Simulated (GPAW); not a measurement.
# BaO2 (Cmmm): G0W0 on several meshes in GPAW

How does the mesh move the gap of BaO2 (Cmmm)?

Calculated with GPAW 26.7.0; LDA and many-body steps on it, plane waves.

## 1. The starting structure

The structure is orthorhombic, space group Cmmm (No. 65). The conventional cell has a = 3.875 Å, b = 7.921 Å, c = 3.664 Å, α = 90.00°, β = 90.00°, γ = 90.00°. Nearest to Ba lie 8 O at 2.77 Å. Nearest to O lie 1 O at 1.52 Å and 4 Ba at 2.77 Å. Farther neighbours and most contacts between anions are not listed.

Coordinates:

```xyz
3
Lattice="1.9377 -3.9605 0.0000 1.9377 3.9605 0.0000 0.0000 0.0000 3.6637" Properties=species:S:1:pos:R:3 pbc="T T T"
Ba    0.0000    0.0000    0.0000
O     1.9377    0.7616    1.8319
O     1.9377   -0.7616    1.8319
```

The cell and positions are those that the Materials Project relaxed with its own functionals (PBE, PBE+U or r2SCAN), kept fixed. Spin-orbit coupling is left out unless a step names it.

## 2. Empty states on the mesh, 4×4×4 mesh, 268 bands

This step: GPAW 26.7.0; DFT, LDA, plane waves, PAW.

The sums over transitions need many empty states on a uniform mesh; this step solves for them.

The input, run.py:

```python
import json
import numpy as np
from gpaw.mpi import world
from gpaw import GPAW

calc = GPAW('gs.gpw').fixed_density(kpts={'size': (4, 4, 4), 'gamma': True},
    parallel={'domain': 1, 'band': 1},
    txt='nscf.txt')
calc.diagonalize_full_hamiltonian(nbands=268)
calc.write('full.gpw', mode='all')
res = {}
kpts = calc.get_ibz_k_points()
res['kpts'] = kpts
res['eigenvalues'] = [calc.get_eigenvalues(kpt=k) for k in range(len(kpts))]
res['n_electrons'] = calc.get_number_of_electrons()

if world.rank == 0:
    with open('result.json', 'w') as f:
        json.dump(res, f, default=lambda x: x.tolist())
```

On the command line:

```bash
$ mpirun -n 4 gpaw python run.py
```

Numbers of over 12 decimals in the logs are rounded to 6 here.

The program printed:

```text
Diagonalizing LCAO Hamiltonian
Converting LCAO to pw mode
convergence criteria:
- Maximum integral of absolute [eigenst]ate change: 4e-08 eV^2 / valence electron
maximum number of iterations: 100

SCF iterations
|iter     |     time |      energy | eigst |  dens |
|iter:   1|  |             | +2.00 |       |
|iter:   2|  |             | +0.30 |       |
|iter:   3|  |             | -1.21 |       |
[...]
|iter:  31|  |             | -7.14 |       |
|iter:  32|  |             | -7.35 |       |
|iter:  33|  |             | -7.40c|       |
SCF steps: 33
  __  _  _
 | _ |_)|_||  |
 |__||  | ||/\| - 26.7.0

Input parameters:
  mode=PW(ecut=600.0),
  convergence={'density': 1e-06, 'bands': -3},
  gpts=array([25, 25, 21]),
  kpts=MonkhorstPack(size=(4, 4, 4), gamma=True),
  maxiter=100,
  nbands=18,
  occupations=Occupations(name='fermi-dirac', width=0.001, fixmagmom=False),
  parallel={'domain': 1, 'band': 1},
  xc=XC(name='LDA')
Matrix size: 1891x1891
# Writing to full.gpw (mode='all')
  [... matrices ...]

timing:  # [seconds]
  Total: 65.007  # ━━━━━━━━━━━━━━━━━━━━━━━━━━━━━━━━━━━━━━━━━━━━━━━━━━━━━━━━━━
```

Run time: 79 s. Hardware: 4 MPI ranks of Arm Neoverse N1, shared host; peak memory 2 GiB.

Numbers from this step:

| Item | Value |
| --- | --- |
| gap | 2.181 eV |
| k of the valence top | 0.5, 0.5, 0.5 |
| k of the conduction bottom | 0, 0, 0 |
| least direct gap | 2.338 eV |
| k points computed | 21 |
| lowest point of the top converged band, above the valence top | 146.6673 eV |

On this mesh the gap is 2.181 eV.

## 3. 4×4×4

G0W0 replaces the xc potential by the self-energy, built once from these orbitals. Only a window of levels is corrected, while the sums run over the empty bands that the input names.

This step: G0W0 on LDA, plane waves, PAW.

The input, run.py:

```python
import json
import numpy as np
from gpaw.mpi import world
from gpaw.response.g0w0 import G0W0

gw = G0W0('full.gpw',
    filename='gw',
    kpts=[0, 20],
    bands=(9, 13),
    ecut=96,
    nbands=120,
    integrate_gamma='WS',
    ppa=True)
gw.calculate()
res = {mode: {k: v for k, v in r.items() if k != 'sigma_eskwn'}
       for mode, r in gw.all_results.items()}

if world.rank == 0:
    with open('result.json', 'w') as f:
        json.dump(res, f, default=lambda x: x.tolist())
```

On the command line:

```bash
$ mpirun -n 4 gpaw python run.py
```

The program printed:

```text
Using integrator: PointIntegrator
FrequencyGridDescriptor(from 0.000+0.000j to 0.000+27.211j eV, 2 points)
Nonperiodic BCs:  [False False False]
Using integrator: PointIntegrator
FrequencyGridDescriptor(from 0.000+0.000j to 0.000+27.211j eV, 2 points)
Nonperiodic BCs:  [False False False]
  ___  _ _ _
 |   || | | |
 | | || | | |
 |__ ||_____|
 |___|

BZ k-points: Symmetries present (total): 8

  [... matrices ...]
64 k-points: 4 x 4 x 4 Monkhorst-Pack grid + [1/8,1/8,1/8]
21 k-points in the irreducible part of the Brillouin zone
       k-points in crystal coordinates                weights
   0:     0.00000000    0.00000000    0.00000000          1/64
   1:     0.00000000    0.00000000    0.25000000          2/64
   2:     0.00000000    0.00000000    0.50000000          1/64
   3:     0.25000000   -0.25000000    0.00000000          2/64
   4:     0.25000000   -0.25000000    0.25000000          4/64
   5:     0.25000000   -0.25000000    0.50000000          2/64
   6:     0.25000000    0.00000000    0.00000000          4/64
   7:     0.25000000    0.00000000    0.25000000          8/64
   8:     0.25000000    0.00000000    0.50000000          4/64
   9:     0.25000000    0.25000000    0.00000000          2/64
          ...
  20:     0.50000000    0.50000000    0.50000000          1/64

Distributing spins, k-points and bands (1 x 2 x 4) over 4 processes
Number of blocks: 1

Quasi particle states:
k-points (IBZ indices): [0, 20]
Band range: (9, 13)
  [... matrices ...]
Computational parameters:
Plane wave cut-off: 96 eV
Number of bands: 120
Coulomb cutoff: None
Broadening: 0.1 eV

fxc modes: GW
Kernel: RPA
Using Godby-Needs plasmon-pole approximation:
  Fitting energy: i*E0, E0 = 1.000 Hartree
Summing all q:

Calculating screened Coulomb potential
No Coulomb truncation
FrequencyGridDescriptor(from 0.000+0.000j to 0.000+27.211j eV, 2 points)
Removing empty qpoint cache files...

Calculating chi0 body with:
    Ground state adapter containing:
    Number of spins: 1
    Number of kpoints: 64
    Number of irreducible kpoints: 21
    Number of completely occupied states: 11
    Number of partially occupied states: 11
    Occupied states memory: 2.202988 M / cpu

    Linear response parametrization:
    q_c: [0.0, 0.0, 0.0]
    Number of frequency points: 2
    Planewave cutoff: 96.0
    Number of bands: 120
    Number of planewaves: 125
    Broadening (eta): 1e-06
    comm.size: 4
    kncomm.size: 4
    blockcomm.size: 1

    Memory estimate of potentially large arrays:
        chi0_wGG: 0.476837 M / cpu
Integrating chi0 body.

Symmetries of q_c:
    Direct symmetries (Uq -> q): 8
    Indirect symmetries (TUq -> q): 0
In total 8 allowed symmetries.

  [... matrices ...]
21 groups of equivalent kpoints. 67.1875% reduction.

Integral kind: response function
Integrating chi0 head and wings.

Symmetries of q_c:
    Direct symmetries (Uq -> q): 8
    Indirect symmetries (TUq -> q): 0
In total 8 allowed symmetries.

  [... matrices ...]
21 groups of equivalent kpoints. 67.1875% reduction.

Integral kind: response function wings

Calculating chi0 body with:
    Ground state adapter containing:
    Number of spins: 1
    Number of kpoints: 64
    Number of irreducible kpoints: 21
    Number of completely occupied states: 11
    Number of partially occupied states: 11
    Occupied states memory: 2.202988 M / cpu

[... the further q-points ...]

Results:
f:      Occupation numbers
eps:     KS-eigenvalues [eV]
vxc:     KS vxc [eV]
exx:     Exact exchange [eV]
sigma:   Self-energies [eV]
dsigma:  Self-energy derivatives
Z:       Renormalization factors
qp:      QP-energies [eV]

k-point 0 (0): (0.000, 0.000, 0.000)                GW
band       f     eps     vxc     exx   sigma  dsigma       Z      qp
                                                                   GW
   9   1.000   4.626 -18.912 -24.420   4.505  -0.301   0.769   3.855
  10   1.000   5.408 -20.695 -26.125   4.638  -0.303   0.768   4.800
  11   0.000   7.746 -10.736  -5.604  -3.702  -0.168   0.856   8.970
  12   0.000   9.043 -11.786  -6.547  -3.754  -0.184   0.845  10.297

k-point 1 (20): (0.500, 0.500, 0.500)                GW
band       f     eps     vxc     exx   sigma  dsigma       Z      qp
                                                                   GW
   9   1.000   4.989 -19.695 -25.019   4.399  -0.293   0.773   4.274
  10   1.000   5.565 -20.994 -26.430   4.687  -0.302   0.768   4.989
  11   0.000   8.053 -15.455  -9.805  -3.742  -0.225   0.817   9.612
  12   0.000  11.078 -17.673 -10.655  -4.448  -0.263   0.792  13.112
```

Elapsed: 2.1 min, on 4 MPI ranks; peak memory 1.4 GiB.

This step gave:

```yaml
g0w0_gap_on_the_points_computed: 3.981 eV
least_direct_g0w0_gap_on_the_computed_points: 4.169 eV
z_at_the_valence_top: 0.7681
z_at_the_conduction_bottom: 0.8558
starting_gap_on_the_mesh: 2.181 eV
k_of_the_valence_top: 0.5, 0.5, 0.5
k_of_the_conduction_bottom: 0, 0, 0
```

The gap on the mesh goes from 2.18 eV to 3.98 eV, a correction of +1.80 eV.

## 4. Empty states on the mesh, 4×4×2 mesh, 130 bands

This step: DFT, LDA, plane waves, PAW.

The input, run.py:

```python
import json
import numpy as np
from gpaw.mpi import world
from gpaw import GPAW

calc = GPAW('gs.gpw').fixed_density(kpts={'size': (4, 4, 2), 'gamma': True},
    nbands=151,
    convergence={'bands': 130},
    txt='nscf.txt')
calc.write('full.gpw', mode='all')
res = {}
kpts = calc.get_ibz_k_points()
res['kpts'] = kpts
res['eigenvalues'] = [calc.get_eigenvalues(kpt=k) for k in range(len(kpts))]
res['n_electrons'] = calc.get_number_of_electrons()

if world.rank == 0:
    with open('result.json', 'w') as f:
        json.dump(res, f, default=lambda x: x.tolist())
```

On the command line:

```bash
$ mpirun -n 4 gpaw python run.py
```

The program printed:

```text
Diagonalizing LCAO Hamiltonian
Converting LCAO to pw mode
convergence criteria:
- Maximum integral of absolute [eigenst]ate change: 4e-08 eV^2 / valence electron
maximum number of iterations: 100

SCF iterations
|iter     |     time |      energy | eigst |  dens |
|iter:   1|  |             | +4.41 |       |
|iter:   2|  |             | +3.23 |       |
|iter:   3|  |             | +2.14 |       |
[...]
|iter:  13|  |             | -6.47 |       |
|iter:  14|  |             | -7.01 |       |
|iter:  15|  |             | -7.56c|       |
SCF steps: 15
  __  _  _
 | _ |_)|_||  |
 |__||  | ||/\| - 26.7.0

Input parameters:
  mode=PW(ecut=600.0),
  convergence={'bands': 130},
  gpts=array([25, 25, 21]),
  kpts=MonkhorstPack(size=(4, 4, 2), gamma=True),
  maxiter=100,
  nbands=151,
  occupations=Occupations(name='fermi-dirac', width=0.001, fixmagmom=False),
  parallel={},
  xc=XC(name='LDA')
# Writing to full.gpw (mode='all')
  [... matrices ...]

timing:  # [seconds]
  Total: 0.078  # ━━━━━━━━━━━━━━━━━━━━━━━━━━━━━━━━━━━━━━━━━━━━━━━━━━━━━━━━━━━
```

Wall time 60 s (4 MPI ranks); peak memory 0.79 GiB.

This step gave:

```
gap                                                           : 2.181 eV
k of the valence top                                          : 0.5, 0.5, 0.5
k of the conduction bottom                                    : 0, 0, 0
least direct gap                                              : 2.338 eV
k points computed                                             : 14
lowest point of the top converged band, above the valence top : 85.9943 eV
```

On this mesh the gap is 2.181 eV.

## 5. 4×4×2

This step: G0W0 on LDA, plane waves, PAW.

The input, run.py:

```python
import json
import numpy as np
from gpaw.mpi import world
from gpaw.response.g0w0 import G0W0

gw = G0W0('full.gpw',
    filename='gw',
    kpts=[0, 13],
    bands=(9, 13),
    ecut=96,
    nbands=120,
    integrate_gamma='WS',
    ppa=True)
gw.calculate()
res = {mode: {k: v for k, v in r.items() if k != 'sigma_eskwn'}
       for mode, r in gw.all_results.items()}

if world.rank == 0:
    with open('result.json', 'w') as f:
        json.dump(res, f, default=lambda x: x.tolist())
```

On the command line:

```bash
$ mpirun -n 4 gpaw python run.py
```

The program printed:

```text
Using integrator: PointIntegrator
FrequencyGridDescriptor(from 0.000+0.000j to 0.000+27.211j eV, 2 points)
Nonperiodic BCs:  [False False False]
Using integrator: PointIntegrator
FrequencyGridDescriptor(from 0.000+0.000j to 0.000+27.211j eV, 2 points)
Nonperiodic BCs:  [False False False]
  ___  _ _ _
 |   || | | |
 | | || | | |
 |__ ||_____|
 |___|

BZ k-points: Symmetries present (total): 8

  [... matrices ...]
32 k-points: 4 x 4 x 2 Monkhorst-Pack grid + [1/8,1/8,1/4]
14 k-points in the irreducible part of the Brillouin zone
       k-points in crystal coordinates                weights
   0:     0.00000000    0.00000000    0.00000000          1/32
   1:     0.00000000    0.00000000    0.50000000          1/32
   2:     0.25000000   -0.25000000    0.00000000          2/32
[...]
9:     0.50000000    0.00000000    0.50000000          2/32
          ...
  13:     0.50000000    0.50000000    0.50000000          1/32

Distributing spins, k-points and bands (1 x 2 x 4) over 4 processes
Number of blocks: 1

Quasi particle states:
k-points (IBZ indices): [0, 13]
Band range: (9, 13)
  [... matrices ...]
Computational parameters:
Plane wave cut-off: 96 eV
Number of bands: 120
Coulomb cutoff: None
Broadening: 0.1 eV

fxc modes: GW
Kernel: RPA
Using Godby-Needs plasmon-pole approximation:
  Fitting energy: i*E0, E0 = 1.000 Hartree
Summing all q:

Calculating screened Coulomb potential
No Coulomb truncation
FrequencyGridDescriptor(from 0.000+0.000j to 0.000+27.211j eV, 2 points)
Removing empty qpoint cache files...

Calculating chi0 body with:
    Ground state adapter containing:
    Number of spins: 1
    Number of kpoints: 32
    Number of irreducible kpoints: 14
    Number of completely occupied states: 11
    Number of partially occupied states: 11
[...]
q_c: [0.0, 0.0, 0.0]
    Number of frequency points: 2
    Planewave cutoff: 96.0
    Number of bands: 120
    Number of planewaves: 125
    Broadening (eta): 1e-06
    comm.size: 4
    kncomm.size: 4
    blockcomm.size: 1

    Memory estimate of potentially large arrays:
        chi0_wGG: 0.476837 M / cpu
Integrating chi0 body.

Symmetries of q_c:
    Direct symmetries (Uq -> q): 8
    Indirect symmetries (TUq -> q): 0
In total 8 allowed symmetries.

  [... matrices ...]
14 groups of equivalent kpoints. 56.25% reduction.

Integral kind: response function
Integrating chi0 head and wings.

Symmetries of q_c:
    Direct symmetries (Uq -> q): 8
    Indirect symmetries (TUq -> q): 0
In total 8 allowed symmetries.

  [... matrices ...]
14 groups of equivalent kpoints. 56.25% reduction.

Integral kind: response function wings

Calculating chi0 body with:
    Ground state adapter containing:
    Number of spins: 1
    Number of kpoints: 32
    Number of irreducible kpoints: 14
    Number of completely occupied states: 11
    Number of partially occupied states: 11
    Occupied states memory: 2.202988 M / cpu

[... the further q-points ...]

Results:
f:      Occupation numbers
eps:     KS-eigenvalues [eV]
vxc:     KS vxc [eV]
exx:     Exact exchange [eV]
sigma:   Self-energies [eV]
dsigma:  Self-energy derivatives
Z:       Renormalization factors
qp:      QP-energies [eV]

k-point 0 (0): (0.000, 0.000, 0.000)                GW
band       f     eps     vxc     exx   sigma  dsigma       Z      qp
                                                                   GW
   9   1.000   4.626 -18.912 -24.392   4.491  -0.301   0.769   3.865
  10   1.000   5.408 -20.695 -26.285   4.742  -0.304   0.767   4.758
  11   0.000   7.746 -10.736  -5.571  -3.743  -0.171   0.854   8.960
[...]
k-point 1 (13): (0.500, 0.500, 0.500)                GW
band       f     eps     vxc     exx   sigma  dsigma       Z      qp
                                                                   GW
[...]
11   0.000   8.053 -15.455  -9.808  -3.748  -0.225   0.816   9.603
  12   0.000  11.078 -17.673 -10.654  -4.446  -0.248   0.801  13.139
```

Elapsed: 59 s, on 4 MPI ranks; peak memory 1.4 GiB.

This step gave:

```yaml
g0w0_gap_on_the_points_computed: 3.963 eV
least_direct_g0w0_gap_on_the_computed_points: 4.202 eV
z_at_the_valence_top: 0.7682
z_at_the_conduction_bottom: 0.8536
starting_gap_on_the_mesh: 2.181 eV
k_of_the_valence_top: 0.5, 0.5, 0.5
k_of_the_conduction_bottom: 0, 0, 0
```

Against G0W0 in GPAW (4×4×4 mesh, 120 bands, screening to 96 eV, Godby-Needs plasmon pole), the gap moves by −0.018 eV.

## 6. Side by side

Times are wall times on 4 MPI ranks of Arm Neoverse N1, shared host, good to a factor of about two.

| run | mesh | bands | screening cutoff (eV) | DFT gap (eV) | gap on the mesh (eV) | direct (eV) | time |
| --- | --- | --- | --- | --- | --- | --- | --- |
| 4×4×4 | 4×4×4 | 120 | 96 | 2.181 | 3.981 | 4.169 | 2.1 min |
| 4×4×2 | 4×4×2 | 120 | 96 | 2.181 | 3.963 | 4.202 | 59 s |

## 7. Outcome

```yaml
4x4x4: 3.981 eV
4x4x2: 3.963 eV
known_limits: not at the basis limit; no spin-orbit coupling; coarse k mesh
```

What this shows: 4×4×2: −0.018 eV against 4×4×4. Bands and cutoff are finite, so the gap is not at the basis limit. The miss can reach some tenths of an eV and take either sign; the mesh is an error of its own. These stock PAW sets were not made for GW. In the G0W0 runs levels were corrected at 2 k points alone, so a gap called «on the mesh» is the least over those, and an edge elsewhere would be missed. The 4×4×4 mesh is coarse for this cell, which bears on the long-range parts of exchange and screening. Mesh or cutoff lie under what a gap needs, so these runs test behaviour and cost; their gaps are not to be quoted. The many-body steps are scalar-relativistic: spin-orbit coupling is not in them.

[Paths, hosts, dates, memory and timing lines, banners, echoed tables and standing remarks are left out of the program output.]

[Logs are printed without paths, hosts, clocks, repeated set-up lines and the standing remarks that a program may print on its own settings, such as how far it seeks lower states.]

[Runs of the session that timed out or met a known fault of the program may be left out.]

[Hosts, paths, dates, database ids (printed as entryN), source tags and the programs' standing remarks are cut or masked in the printed files.]
